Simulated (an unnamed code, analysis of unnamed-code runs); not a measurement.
# Calculated records

```cif
data_ba8si8o23
_symmetry_space_group_name_H-M 'P 1'
_symmetry_Int_Tables_number 1
_cell_length_a 7.1948
_cell_length_b 7.1948
_cell_length_c 12.4517
_cell_angle_alpha 90.000
_cell_angle_beta 90.000
_cell_angle_gamma 78.486
_cell_volume 631.59
loop_
_atom_site_label
_atom_site_type_symbol
_atom_site_fract_x
_atom_site_fract_y
_atom_site_fract_z
_atom_site_occupancy
Ba1 Ba 0.27552 0.54606 0.86167 1
Ba2 Ba 0.77536 0.04639 0.85563 1
Ba3 Ba 0.45850 0.22745 0.14214 1
Ba4 Ba 0.95450 0.72896 0.14261 1
Ba5 Ba 0.29850 0.00971 0.63804 1
Ba6 Ba 0.77651 0.52554 0.63577 1
Ba7 Ba 0.47269 0.70109 0.35970 1
Ba8 Ba 0.98246 0.20806 0.36000 1
Si9 Si 0.24376 0.06489 0.92512 1
Si10 Si 0.74394 0.56508 0.92517 1
Si11 Si 0.43894 0.76052 0.07232 1
Si12 Si 0.93833 0.25961 0.07216 1
Si13 Si 0.29986 0.48838 0.58354 1
Si14 Si 0.81497 0.99139 0.57523 1
Si15 Si 0.00963 0.68411 0.42760 1
Si16 Si 0.50915 0.18909 0.42871 1
O17 O 0.41425 0.17539 0.90415 1
O18 O 0.91732 0.67232 0.90607 1
O19 O 0.32827 0.58824 0.08795 1
O20 O 0.82903 0.08726 0.08991 1
O21 O 0.92356 0.16209 0.60107 1
O22 O 0.34084 0.07428 0.40907 1
O23 O 0.83322 0.58012 0.40858 1
O24 O 0.18704 0.93477 0.83055 1
O25 O 0.68440 0.43910 0.82938 1
O26 O 0.06458 0.31566 0.16889 1
O27 O 0.56507 0.81466 0.16933 1
O28 O 0.42120 0.66149 0.58804 1
O29 O 0.68546 0.92845 0.66862 1
O30 O 0.06730 0.81132 0.33141 1
O31 O 0.56378 0.31469 0.33093 1
O32 O 0.19617 0.51306 0.45662 1
O33 O 0.70600 0.02664 0.45645 1
O34 O 0.47845 0.29949 0.54731 1
O35 O 0.98247 0.80089 0.54524 1
O36 O 0.27365 0.95366 0.04397 1
O37 O 0.77135 0.45132 0.04336 1
O38 O 0.05261 0.23265 0.95395 1
O39 O 0.55356 0.73362 0.95425 1
_calc_subject 'Migration in BaSiO3 (P2_12_12_1): V_O hop (2.7 Å), charge 0'
_calc_method 'plane-wave PAW DFT, PBEsol; relaxation of all atoms of a defect supercell (and 2 further levels or steps)'
_calc_program 'unnamed code'
_calc_settings_of_one_run 'cutoff 420 eV, 1×1×1 k-mesh, hop length ideal 2.74392 Å'
_calc_cost '4 runs, 17 min in all on 4 threads of Arm Neoverse V1, shared host (the runs of this entry)'
_calc_notes 'One k-point samples the zone, so gaps and level spacings can miss the band edges. Keep in mind: one k-point off the zone centre stands for the whole zone; periodic copies of the defect are only 7.2 Å apart; spin–orbit coupling, which can matter with heavy atoms, is left out.'
_calc_barrier_forward '2.44 eV'
_calc_barrier_backward '2.41 eV'
_calc_end_less_start '0.03 eV'
_calc_hop_length '2.84 Å'
_calc_band_iterations_as_the_log_counts_them '28'
```

[Logs are printed without paths, hosts, clocks, repeated set-up lines and the standing remarks that a program may print on its own settings, such as how far it seeks lower states.]

[Hosts, paths, dates, database ids (printed as entryN), source tags and the programs' standing remarks are cut or masked in the printed files.]
